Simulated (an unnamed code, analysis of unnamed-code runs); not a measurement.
Entries from a set of simulations; values are calculated unless marked as measured.

## TaAlO4 (C2/m), nudged elastic band: V_O hop (2.6 Å) (q = +2)

The cell holds 47 atoms: 8 Ta, 8 Al and 31 O. Its edges and angles: a = 7.420 Å, b = 11.800 Å, c = 12.622 Å, α = 35.2°, β = 95.8°, γ = 78.5°. It derives from TaAlO4 (space group C2/m). Nearest the centre at fractional (0.422, 0.582, 0.578): O26 at 1.13 Å, Al10 at 1.55 Å, Ta3 at 1.90 Å, O20 at 2.35 Å, O17 at 2.35 Å, O44 at 2.38 Å, O41 at 2.38 Å, Al16 at 2.56 Å. The cell carries charge +2.

- method: plane-wave PAW DFT, LDA; relaxation of all atoms of a defect supercell at fixed charge in a uniform background (and 1 further level or step)
- program: unnamed code
- settings of one run: cutoff 420 eV, 1×1×1 k-mesh, hop length ideal 2.56006 Å
- cost: 3 runs, 95 s in all on 4 threads of AMD EPYC 9R45, shared host (the runs of this entry)
- notes: The cell carries charge +2 in a uniform background. One k-point samples the zone, so gaps and level spacings can miss the band edges. With an assumed prefactor of 1e13 per second it gives one hop a second along this one path at about 800 K; whether such hops link up through the crystal wasn’t checked. Keep in mind: sampling at the zone centre alone can move energies of charged and open-shell states by tenths of an eV or more in cells of this size; periodic copies of the defect are only 7.4 Å apart; spin–orbit coupling, which can matter with heavy atoms, is left out.
- barrier forward: 2.05 eV
- barrier backward: 1.48 eV
- end less start: 0.57 eV
- hop length: 2.26 Å
- band iterations, as the log counts them: 8

The top of the band lies 2.05 eV above the start and 1.48 eV above the end. The ends differ by 0.57 eV, so they aren't like places or like states; the smaller barrier is only the way out of the higher one.

**TaAlO4 (C2/m), nudged elastic band: V_O hop (2.6 Å) (q = 0)**

The cell holds 47 atoms: 8 Ta, 8 Al and 31 O. Cell: a = 7.420 Å, b = 11.800 Å, c = 12.622 Å, α = 35.2°, β = 95.8°, γ = 78.5°. It derives from TaAlO4 (space group C2/m). Nearest the centre at fractional (0.422, 0.582, 0.578): O26 at 1.24 Å, Al10 at 1.34 Å, Ta3 at 1.77 Å, O20 at 2.32 Å, O17 at 2.32 Å, O44 at 2.39 Å, O41 at 2.39 Å, Al16 at 2.54 Å.

- method: plane-wave PAW DFT, LDA; relaxation of all atoms of a defect supercell (and 2 further levels or steps)
- program: unnamed code
- settings of one run: cutoff 420 eV, 1×1×1 k-mesh, hop length ideal 2.56006 Å
- cost: 5 runs, 3.2 min in all on 4 threads of AMD EPYC 9R45, shared host (the runs of this entry)
- notes: One k-point samples the zone, so gaps and level spacings can miss the band edges. Keep in mind: sampling at the zone centre alone can move energies of charged and open-shell states by tenths of an eV or more in cells of this size; periodic copies of the defect are only 7.4 Å apart; spin–orbit coupling, which can matter with heavy atoms, is left out.
- barrier forward: 3.62 eV
- barrier backward: 3.62 eV
- end less start: 0.00 eV
- hop length: 2.48 Å
- band iterations, as the log counts them: 10

The top of the band lies 3.62 eV above the start and 3.62 eV above the end. With an assumed prefactor of 1e13 per second it gives one hop a second along this one path at about 1400 K; whether such hops link up through the crystal wasn't checked.

[Hosts, paths, dates, database ids (printed as entryN), source tags and the programs' standing remarks are cut or masked in the printed files.]
